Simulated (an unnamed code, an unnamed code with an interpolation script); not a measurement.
**GeS (Pnma): what limits a Wannier interpolation of GW**

How do the Wannier model and the GW settings move the interpolated bands of GeS (Pnma)?

Method: maximally localised Wannier functions, PBEsol, plane waves, PAW; PAW set soft_1, in the unnamed code.

**1. The starting structure**

Symmetry: Pnma, No. 62, orthorhombic system. The conventional cell has a = 10.481 Å, b = 3.646 Å, c = 4.299 Å, α = 90.00°, β = 90.00°, γ = 90.00°. Nearest to Ge lie 3 S at 2.44 to 2.45 Å. S has 3 Ge at 2.44 to 2.45 Å nearest. Farther neighbours and most contacts between anions are not listed.

The cell and positions come from the Crystallography Open Database and are kept as given unless a step says otherwise.

**2. Wannier model on 4×8×8**

Localised functions give a small Hamiltonian that interpolates between mesh points at no cost.

File input.yaml:

```yaml
crystal:
  lattice:
    - [10.481, 0.0, 0.0]
    - [0.0, 3.646, 0.0]
    - [0.0, 0.0, 4.299]
  atoms:
    - { symbol: Ge, position: [0.1221, 0.25, 0.1277] }
    - { symbol: Ge, position: [0.3779, 0.75, 0.6277] }
    - { symbol: Ge, position: [0.6221, 0.25, 0.3723] }
    - { symbol: Ge, position: [0.8779, 0.75, 0.8723] }
    - { symbol: S, position: [0.8495, 0.25, 0.5023] }
    - { symbol: S, position: [0.6505, 0.75, 0.0023] }
    - { symbol: S, position: [0.3495, 0.25, 0.9977] }
    - { symbol: S, position: [0.1505, 0.75, 0.4977] }
kpoints:
  mp_grid: { grid: [2, 4, 4] }
hamiltonian:
  xc: pbesol
  pseudopotentials: { kind: paw, paw: { folder: soft_1 }, xc_functional: pbe }
scf:
  occupations: { method: fixed }
  n_extra_bands: 87
output:
  wannier:
    kmesh: [4, 8, 8]
    projections:
      - { species: Ge, l: s, shell: 4 }
      - { species: Ge, l: p, shell: 4 }
      - { species: S, l: p, shell: 3 }
    minimise: true
    write_hr: true
    seedname: w
    conv_tol: 1.0e-06
    max_iter: 20000
    stability_check: false
    disentanglement:
      window: [-1.64, 15.73]
      frozen_window: [-1.64, 11.2]
      conv_tol: 1.0e-08
```

On the command line:

```console
$ dft run input.yaml --threads 3 --pin off --max-ram 92160MiB --backend cuda --events-out ev --progress --plain --runs-dir out --devices 1 --max-vram 13GiB
```

Numbers of over 12 decimals in the logs are rounded to 6 here.

The program printed:

```text
scf.n_extra_bands = 87 over 40 filled bands (N_el = 80.0): the run solves 127 bands
GPUs: using 1 of 1 available (devices: 1).
Engine: dft, x86_64-unknown-linux-gnu
Pseudopotentials: kind: paw
Pseudopotential: Ge, paw, valence charge 14, recommended cutoff 420 eV (normal), soft_1/Ge.paw
Pseudopotential: S, paw, valence charge 6, recommended cutoff 420 eV (normal), soft_1/S.paw
Functional definition: PBEsol
  exchange = pbesol_x
  correlation = pbesol_c
device memory: the entry about to start is reckoned to put 4.6 GiB on a device that reports 45.4 GiB free (of which the cap on the GPU budget leaves the run 13.0 GiB)
GPU FFT provider: cuFFT
GPU libraries: cuBLAS 13.8.2, cuFFT 12.4.0, cuSOLVER 12.3.4
Crystal: 8 atoms, lattice volume = 164.281 Å³
Basis set: ecut = 420 eV, 3225 PW (Γ)
Bands: 127, of which v1, the nominal top of the filled ones, is band 40 counted from 1 (39 counted from 0)
Symmetry: 8 space group operations
Space group: Pnma (ITA 62), of the structure as read, at distance tolerance 5.5e-5 Å
k-points: 18 of 32
Non-local potential: Ge, projectors of the file, l = 0: 2, l = 1: 2, l = 2: 3, l = 3: 1
Non-local potential: S, projectors of the file, l = 0: 2, l = 1: 2, l = 2: 1
PAW form: soft (Blöchl's): semilocal exchange-correlation on the pseudo side does not see the compensation charge
PAW frozen core: Ge, regenerated for the run's functional, and the local potential with it (the file was generated under x = pbe(κ = 0.804, μ = 0.219515), c = pbe(β = 0.066725))
PAW frozen core: S, regenerated for the run's functional, and the local potential with it (the file was generated under x = pbe(κ = 0.804, μ = 0.219515), c = pbe(β = 0.066725))
PAW one-centre angular grid: Ge, 590 points (default); XC on 64 Gauss nodes
PAW one-centre angular grid: S, 110 points (default); XC on 64 Gauss nodes
Initial density: superposition of atomic densities (chi_scale 0.1, normalization cell, long waves kept (reshape's long-wave potential 0.02 eV rms))
Initial wavefunctions: pseudopotential atomic-orbital guess
GPU buffer pool allocated for 54000 grid points (all kernels)
GPU transforms: local potential and band sums: pruned to the plane-wave sphere, on 72×25×30
Functional: x = pbesol(κ = 0.804, μ = 0.123457), c = pbesol(β = 0.046)
SCF iter   1: F=—  HF=-20556.299472 eV  |F-HF|=—  |Δ(HF+E_count)|=         —  Δρ=2.87e-2  dr2=1.12e0  ethr=3.10e-3  ⟨swp⟩=4.0  Hψ=8013  notcnv=0  defer=1506
preconditioner: auto → Resta (q_TF=auto, 2.420 Å⁻¹)  ε∞=1.6  [insulator: Δε(μ)=1.089 eV  Ē_g=32.975 eV  n_scr=44 (ndim 8)  ℏωp=25.9 eV  f_vac=0.000  ε∞_Penn≈1.6]
SCF iter   2: F=—  HF=-20556.035915 eV  |F-HF|=—  |Δ(HF+E_count)|=   2.64e-1  Δρ=1.34e-2  dr2=2.00e-1  ethr=1.40e-3  ⟨swp⟩=2.0  Hψ=2690  notcnv=0  defer=1518
[...]
NSCF: frozen V_eff on 18 k-points
[...]
device memory: the entry about to start is reckoned to put 4.7 GiB on a device that reports 50.9 GiB free (of which the cap on the GPU budget leaves the run 13.0 GiB)
NSCF: frozen V_eff on 79 k-points
the Wannier pass solved 79 of the 256 points of its mesh, and has the states at the others by symmetry: states obtained by the crystal's operations at points that were solved too leave a residual of 4.39e-13 eV (read by the count's bands and the next), within 1.11e-5 eV
SCF converged after 8 iterations
Free energy (F): -20555.999816 eV
Harris-Foulkes:  -20555.999816 eV  (|F-HF|=1.31e-8)
Internal energy: -20555.999816 eV  (E = F + TS)
E sigma→0 (E₀):  -20555.999816 eV
Fermi energy:    7.449119 eV
--- Per-component energies (eV) ---
  E_band       = -609.251334
  E_kinetic    = 785.184705
  E_local      = -9403.147992  (includes V_loc(G=0)·N_el)
  E_nonlocal   = 998.039449
  E_hartree    = 4382.152625
  E_xc         = -637.030504
  E_vxc        = -590.619674  (∫ρ·V_xc dr)
  E_paw        = -10235.041178  (= ΣΔE_a)
  E_vpaw       = -1163.011792  (= ΣTr[D̂ρ^β])
  E_aug_tail   = 0.000068  (compensation charges beyond the density's cutoff)
  E_ewald      = -6450.076537
  E_core_change = 3.919549  (= ΣΔE_core)
  E_smearing   = -0.000000  (= −TS)
  E_closure    = -0.000000  (closes the sum)
  Σ components = -20555.999816   (vs F -20555.999816, Δ=0.00e0)
--- Band table (eV; the first three rows and the last of 18) ---
  k-point 0: bands = [... 36 lower, 5.7958, 6.5895, 6.6009, 7.4491, 8.4995, 9.9330, 10.1305, 10.4337, ... 83 higher]
  k-point 1: bands = [... 36 lower, 5.8124, 6.4041, 7.1894, 7.3660, 8.8965, 9.2652, 9.8398, 10.1705, ... 83 higher]
  k-point 2: bands = [... 36 lower, 6.4710, 6.4710, 7.2492, 7.2492, 9.1120, 9.1120, 9.9996, 9.9996, ... 83 higher]
  k-point 17: bands = [... 36 lower, 6.0067, 6.0067, 6.0067, 6.0067, 10.2119, 10.2119, 10.2119, 10.2119, ... 83 higher]
Wannier search: line search 1 of at most 20000: gauge-dependent spread (as the search counts it) 15.0361967 Å², largest recent change 6.6e-1 Å² against conv_tol 1.0e-6 Å², 0 stops escaped
Wannier search: line search 100 of at most 20000: gauge-dependent spread (as the search counts it) 9.0682901 Å², largest recent change 1.5e-3 Å² against conv_tol 1.0e-6 Å², 0 stops escaped
Wannier search: line search 200 of at most 20000: gauge-dependent spread (as the search counts it) 9.0506921 Å², largest recent change 2.0e-5 Å² against conv_tol 1.0e-6 Å², 0 stops escaped
Wannier search: line search 300 of at most 20000: gauge-dependent spread (as the search counts it) 9.0497578 Å², largest recent change 4.9e-6 Å² against conv_tol 1.0e-6 Å², 0 stops escaped
Wannier search: line search 400 of at most 20000: gauge-dependent spread (as the search counts it) 9.0494571 Å², largest recent change 2.6e-6 Å² against conv_tol 1.0e-6 Å², 0 stops escaped
Wannier search: line search 500 of at most 20000: gauge-dependent spread (as the search counts it) 9.0492644 Å², largest recent change 1.6e-6 Å² against conv_tol 1.0e-6 Å², 0 stops escaped
Wannier search: line search 600 of at most 20000: gauge-dependent spread (as the search counts it) 9.0491181 Å², largest recent change 1.5e-6 Å² against conv_tol 1.0e-6 Å², 0 stops escaped
```

The job ended after 29 s (1 × NVIDIA H100 80GB HBM3 (shared by 6 runs) with 3 threads of AMD EPYC 7R13 (Zen 3), shared host; peak memory 1.4 GiB).

In the SCF lines HF is the Harris–Foulkes energy and dr2 the Hartree energy of the density residual, in eV; the loop may stop once dr2 is under the threshold and the program's other checks hold. Hψ counts applications of the Hamiltonian.

This step gave:

```
gauge-invariant spread     : 58.66 Å²
diagonal spread            : 0.2406 Å²
off-diagonal spread        : 8.808 Å²
total spread               : 67.71 Å²
least projectability       : 0.2500
localisation steps         : 680
disentanglement steps      : 86
r.m.s. interpolation error : 0.002602 eV
r.m.s. error near the gap  : 0.003759 eV
```

Near the gap the model misses directly solved bands by 3.8 meV r.m.s. and by 51 meV at most in the window tested. This tests the starting bands, not the corrections carried with them.

**3. Wannier model on 2×4×4**

input.yaml, as its differences from that of step 2:

```diff
@@ -24,3 +24,3 @@
   wannier:
-    kmesh: [4, 8, 8]
+    kmesh: [2, 4, 4]
     projections:
```

The program printed:

```text
[...]
GPUs: using 1 of 1 available (devices: 1).
[...]
GPU FFT provider: cuFFT
GPU libraries: cuBLAS 13.8.2, cuFFT 12.4.0, cuSOLVER 12.3.4
Crystal: 8 atoms, lattice volume = 164.281 Å³
Basis set: ecut = 420 eV, 3225 PW (Γ)
Bands: 127, of which v1, the nominal top of the filled ones, is band 40 counted from 1 (39 counted from 0)
Symmetry: 8 space group operations
[...]
k-points: 18 of 32
[...]
GPU buffer pool allocated for 54000 grid points (all kernels)
[...]
SCF iter   1: F=—  HF=-20556.299472 eV  |F-HF|=—  |Δ(HF+E_count)|=         —  Δρ=2.87e-2  dr2=1.12e0  ethr=3.10e-3  ⟨swp⟩=4.0  Hψ=8013  notcnv=0  defer=1506
[...]
SCF iter   8: F=-20555.999816 eV  HF=-20555.999816 eV  |F-HF|=1.31e-8  |Δ(HF+E_count)|=   5.41e-8  Δρ=4.80e-6  dr2=2.42e-8  ethr=1.25e-10  ⟨swp⟩=12.0  Hψ=17345  notcnv=0
SCF 1 converged in 8 iterations: F = -20555.999816 eV  dr2 = 2.42e-8
[...]
NSCF: frozen V_eff on 18 k-points
[...]
SCF converged after 8 iterations
Free energy (F): -20555.999816 eV
[...]
Internal energy: -20555.999816 eV  (E = F + TS)
E sigma→0 (E₀):  -20555.999816 eV
Fermi energy:    7.449119 eV
[...]
--- Band table (eV; the first three rows and the last of 18) ---
  k-point 0: bands = [... 36 lower, 5.7958, 6.5895, 6.6009, 7.4491, 8.4995, 9.9330, 10.1305, 10.4337, ... 83 higher]
  k-point 1: bands = [... 36 lower, 5.8124, 6.4041, 7.1894, 7.3660, 8.8965, 9.2652, 9.8398, 10.1705, ... 83 higher]
  k-point 2: bands = [... 36 lower, 6.4710, 6.4710, 7.2492, 7.2492, 9.1120, 9.1120, 9.9996, 9.9996, ... 83 higher]
  k-point 17: bands = [... 36 lower, 6.0067, 6.0067, 6.0067, 6.0067, 10.2119, 10.2119, 10.2119, 10.2119, ... 83 higher]
[...]
```

Elapsed: 11 s, on 1 × NVIDIA H100 80GB HBM3 (shared by 6 runs) with 3 threads; peak memory 1 GiB.

This step gave:

```
gauge-invariant spread     : 50.91 Å²
diagonal spread            : 0.2026 Å²
off-diagonal spread        : 9.138 Å²
total spread               : 60.25 Å²
least projectability       : 0.2567
localisation steps         : 188
disentanglement steps      : 35
r.m.s. interpolation error : 0.02356 eV
r.m.s. error near the gap  : 0.03274 eV
```

Near the gap the model misses directly solved bands by 32.7 meV r.m.s. and by 366 meV at most in the window tested. This tests the starting bands, not the corrections carried with them.

Frozen up to 3.75 eV; above it the model need not follow the bands. The electronic bands at the labelled points (eV, zero at the valence-band top; v1 is the highest filled band, c1 the lowest empty one):

| point | v4 | v3 | v2 | v1 | c1 | c2 | c3 | c4 |
| --- | --- | --- | --- | --- | --- | --- | --- | --- |
| Γ | -1.66 | -0.86 | -0.85 | 0.00 | 1.05 | 2.48 | 2.68 | 2.98 |
| halfway | -1.72 | -1.47 | -0.69 | -0.10 | 1.75 | 2.36 | 2.53 | 2.83 |
| X | -1.90 | -1.90 | -0.37 | -0.37 | 2.31 | 2.31 | 2.56 | 2.56 |
| halfway | -1.74 | -1.74 | -0.45 | -0.45 | 1.79 | 1.79 | 2.87 | 2.87 |
| S | -1.51 | -1.51 | -1.51 | -1.51 | 1.76 | 1.76 | 1.76 | 1.76 |
| halfway | -1.49 | -1.49 | -1.32 | -1.32 | 1.58 | 1.58 | 1.63 | 1.63 |
| Y | -1.46 | -1.46 | -1.13 | -1.13 | 1.47 | 1.47 | 1.52 | 1.52 |
| halfway | -1.87 | -0.80 | -0.61 | -0.34 | 1.46 | 1.50 | 2.28 | 2.93 |
| Γ | -1.66 | -0.86 | -0.85 | 0.00 | 1.05 | 2.48 | 2.68 | 2.98 |
| halfway | -1.64 | -1.05 | -0.26 | -0.09 | 1.44 | 1.81 | 2.39 | 2.72 |
| Z | -0.98 | -0.98 | -0.20 | -0.20 | 1.66 | 1.66 | 2.55 | 2.55 |
| halfway | -0.83 | -0.83 | -0.21 | -0.21 | 1.64 | 1.64 | 2.45 | 2.45 |
| U | -0.74 | -0.74 | -0.23 | -0.23 | 1.64 | 1.64 | 2.39 | 2.39 |
| halfway | -1.51 | -1.51 | -1.18 | -1.18 | 2.95 | 2.95 | 3.61 | 3.61 |
| R | -1.45 | -1.45 | -1.45 | -1.45 | 2.76 | 2.76 | 2.76 | 2.76 |
| halfway | -1.91 | -1.91 | -1.34 | -1.34 | 2.92 | 2.92 | 3.06 | 3.06 |
| T | -2.20 | -2.20 | -1.40 | -1.40 | 3.09 | 3.09 | 3.28 | 3.28 |
| halfway | -1.53 | -1.53 | -0.68 | -0.68 | 2.01 | 2.01 | 3.53 | 3.53 |
| Z | -0.98 | -0.98 | -0.20 | -0.20 | 1.66 | 1.66 | 2.55 | 2.55 |
| jump to X | -1.90 | -1.90 | -0.37 | -0.37 | 2.31 | 2.31 | 2.56 | 2.56 |
| halfway | -1.19 | -1.19 | -0.64 | -0.64 | 2.18 | 2.18 | 2.61 | 2.61 |
| U | -0.74 | -0.74 | -0.23 | -0.23 | 1.64 | 1.64 | 2.39 | 2.39 |
| jump to Y | -1.46 | -1.46 | -1.13 | -1.13 | 1.47 | 1.47 | 1.52 | 1.52 |
| halfway | -2.13 | -2.13 | -0.89 | -0.89 | 1.63 | 1.63 | 3.04 | 3.04 |
| T | -2.20 | -2.20 | -1.40 | -1.40 | 3.09 | 3.09 | 3.28 | 3.28 |
| jump to S | -1.51 | -1.51 | -1.51 | -1.51 | 1.76 | 1.76 | 1.76 | 1.76 |

The same for Kohn-Sham, solved directly:

| point | v4 | v3 | v2 | v1 | c1 | c2 | c3 | c4 |
| --- | --- | --- | --- | --- | --- | --- | --- | --- |
| Γ | -1.66 | -0.86 | -0.85 | 0.00 | 1.05 | 2.48 | 2.68 | 2.98 |
| X | -1.90 | -1.90 | -0.37 | -0.37 | 2.31 | 2.31 | 2.56 | 2.56 |
| S | -1.51 | -1.51 | -1.51 | -1.51 | 1.76 | 1.76 | 1.76 | 1.76 |
| Y | -1.46 | -1.46 | -1.13 | -1.13 | 1.47 | 1.47 | 1.52 | 1.52 |
| Γ | -1.66 | -0.86 | -0.85 | 0.00 | 1.05 | 2.48 | 2.68 | 2.98 |
| Z | -0.98 | -0.98 | -0.20 | -0.20 | 1.66 | 1.66 | 2.55 | 2.55 |
| U | -0.74 | -0.74 | -0.23 | -0.23 | 1.64 | 1.64 | 2.39 | 2.39 |
| R | -1.45 | -1.45 | -1.45 | -1.45 | 2.76 | 2.76 | 2.76 | 2.76 |
| T | -2.20 | -2.20 | -1.40 | -1.40 | 3.09 | 3.09 | 3.28 | 3.28 |
| Z | -0.98 | -0.98 | -0.20 | -0.20 | 1.66 | 1.66 | 2.55 | 2.55 |
| X | -1.90 | -1.90 | -0.37 | -0.37 | 2.31 | 2.31 | 2.56 | 2.56 |
| U | -0.74 | -0.74 | -0.23 | -0.23 | 1.64 | 1.64 | 2.39 | 2.39 |
| Y | -1.46 | -1.46 | -1.13 | -1.13 | 1.47 | 1.47 | 1.52 | 1.52 |
| T | -2.20 | -2.20 | -1.40 | -1.40 | 3.09 | 3.09 | 3.28 | 3.28 |

**4. A faulty Wannier input**

input.yaml, as its differences from that of step 3:

```diff
@@ -36,4 +36,4 @@
     disentanglement:
-      window: [-1.64, 15.73]
-      frozen_window: [-1.64, 11.2]
+      window: [-9.09, 8.28]
+      frozen_window: [-9.09, 3.75]
       conv_tol: 1.0e-08
```

The program printed:

```text
scf.n_extra_bands = 87 over 40 filled bands (N_el = 80.0): the run solves 127 bands
GPUs: using 1 of 1 available (devices: 1).
Engine: dft, x86_64-unknown-linux-gnu
Pseudopotentials: kind: paw
Pseudopotential: Ge, paw, valence charge 14, recommended cutoff 420 eV (normal), soft_1/Ge.paw
Pseudopotential: S, paw, valence charge 6, recommended cutoff 420 eV (normal), soft_1/S.paw
Functional definition: PBEsol
  exchange = pbesol_x
  correlation = pbesol_c
device memory: the entry about to start is reckoned to put 4.6 GiB on a device that reports 40.2 GiB free (of which the cap on the GPU budget leaves the run 13.0 GiB)
GPU FFT provider: cuFFT
GPU libraries: cuBLAS 13.8.2, cuFFT 12.4.0, cuSOLVER 12.3.4
Crystal: 8 atoms, lattice volume = 164.281 Å³
Basis set: ecut = 420 eV, 3225 PW (Γ)
Bands: 127, of which v1, the nominal top of the filled ones, is band 40 counted from 1 (39 counted from 0)
Symmetry: 8 space group operations
Space group: Pnma (ITA 62), of the structure as read, at distance tolerance 5.5e-5 Å
k-points: 18 of 32
Non-local potential: Ge, projectors of the file, l = 0: 2, l = 1: 2, l = 2: 3, l = 3: 1
Non-local potential: S, projectors of the file, l = 0: 2, l = 1: 2, l = 2: 1
PAW form: soft (Blöchl's): semilocal exchange-correlation on the pseudo side does not see the compensation charge
PAW frozen core: Ge, regenerated for the run's functional, and the local potential with it (the file was generated under x = pbe(κ = 0.804, μ = 0.219515), c = pbe(β = 0.066725))
[...]
NSCF: frozen V_eff on 18 k-points
[...]
device memory: the entry about to start is reckoned to put 4.1 GiB on a device that reports 45.8 GiB free (of which the cap on the GPU budget leaves the run 13.0 GiB)
NSCF: frozen V_eff on 20 k-points
the Wannier pass solved 20 of the 32 points of its mesh, and has the states at the others by symmetry: states obtained by the crystal's operations at points that were solved too leave a residual of 3.54e-13 eV (read by the count's bands and the next), within 1.67e-5 eV
SCF converged after 8 iterations
Free energy (F): -20555.999816 eV
Harris-Foulkes:  -20555.999816 eV  (|F-HF|=1.31e-8)
Internal energy: -20555.999816 eV  (E = F + TS)
E sigma→0 (E₀):  -20555.999816 eV
Fermi energy:    7.449119 eV
--- Per-component energies (eV) ---
  E_band       = -609.251334
  E_kinetic    = 785.184705
  E_local      = -9403.147992  (includes V_loc(G=0)·N_el)
  E_nonlocal   = 998.039449
  E_hartree    = 4382.152625
  E_xc         = -637.030504
  E_vxc        = -590.619674  (∫ρ·V_xc dr)
  E_paw        = -10235.041178  (= ΣΔE_a)
  E_vpaw       = -1163.011792  (= ΣTr[D̂ρ^β])
  E_aug_tail   = 0.000068  (compensation charges beyond the density's cutoff)
  E_ewald      = -6450.076537
  E_core_change = 3.919549  (= ΣΔE_core)
  E_smearing   = -0.000000  (= −TS)
  E_closure    = -0.000000  (closes the sum)
  Σ components = -20555.999816   (vs F -20555.999816, Δ=0.00e0)
--- Band table (eV; the first three rows and the last of 18) ---
  k-point 0: bands = [... 36 lower, 5.7958, 6.5895, 6.6009, 7.4491, 8.4995, 9.9330, 10.1305, 10.4337, ... 83 higher]
  k-point 1: bands = [... 36 lower, 5.8124, 6.4041, 7.1894, 7.3660, 8.8965, 9.2652, 9.8398, 10.1705, ... 83 higher]
  k-point 2: bands = [... 36 lower, 6.4710, 6.4710, 7.2492, 7.2492, 9.1120, 9.1120, 9.9996, 9.9996, ... 83 higher]
  k-point 17: bands = [... 36 lower, 6.0067, 6.0067, 6.0067, 6.0067, 10.2119, 10.2119, 10.2119, 10.2119, ... 83 higher]
```

The job ended after 10 s (1 × NVIDIA H100 80GB HBM3 (shared by 6 runs) with 3 threads; peak memory 0.98 GiB).

The self-consistent loop converged; the step after it was not made. The program's words: output.wannier: at mesh point 0 (counted from 0) output.wannier.disentanglement.window holds 20 states for 28 functions, beside 0 of inner shells that are left out. Raise the window's top, and output.wannier.disentanglement.top_band where it is typed. No Wannier file is written

The fault put into this input: windows typed from the Fermi level.

[end of part 1 of 2]

[Paths, hosts, dates, memory and timing lines, banners, echoed tables and standing remarks are left out of the program output.]

[Logs are printed without paths, hosts, clocks, repeated set-up lines and the standing remarks that a program may print on its own settings, such as how far it seeks lower states.]

[Runs of the session that timed out or met a known fault of the program may be left out.]

[Hosts, paths, dates, database ids (printed as entryN), source tags and the programs' standing remarks are cut or masked in the printed files.]
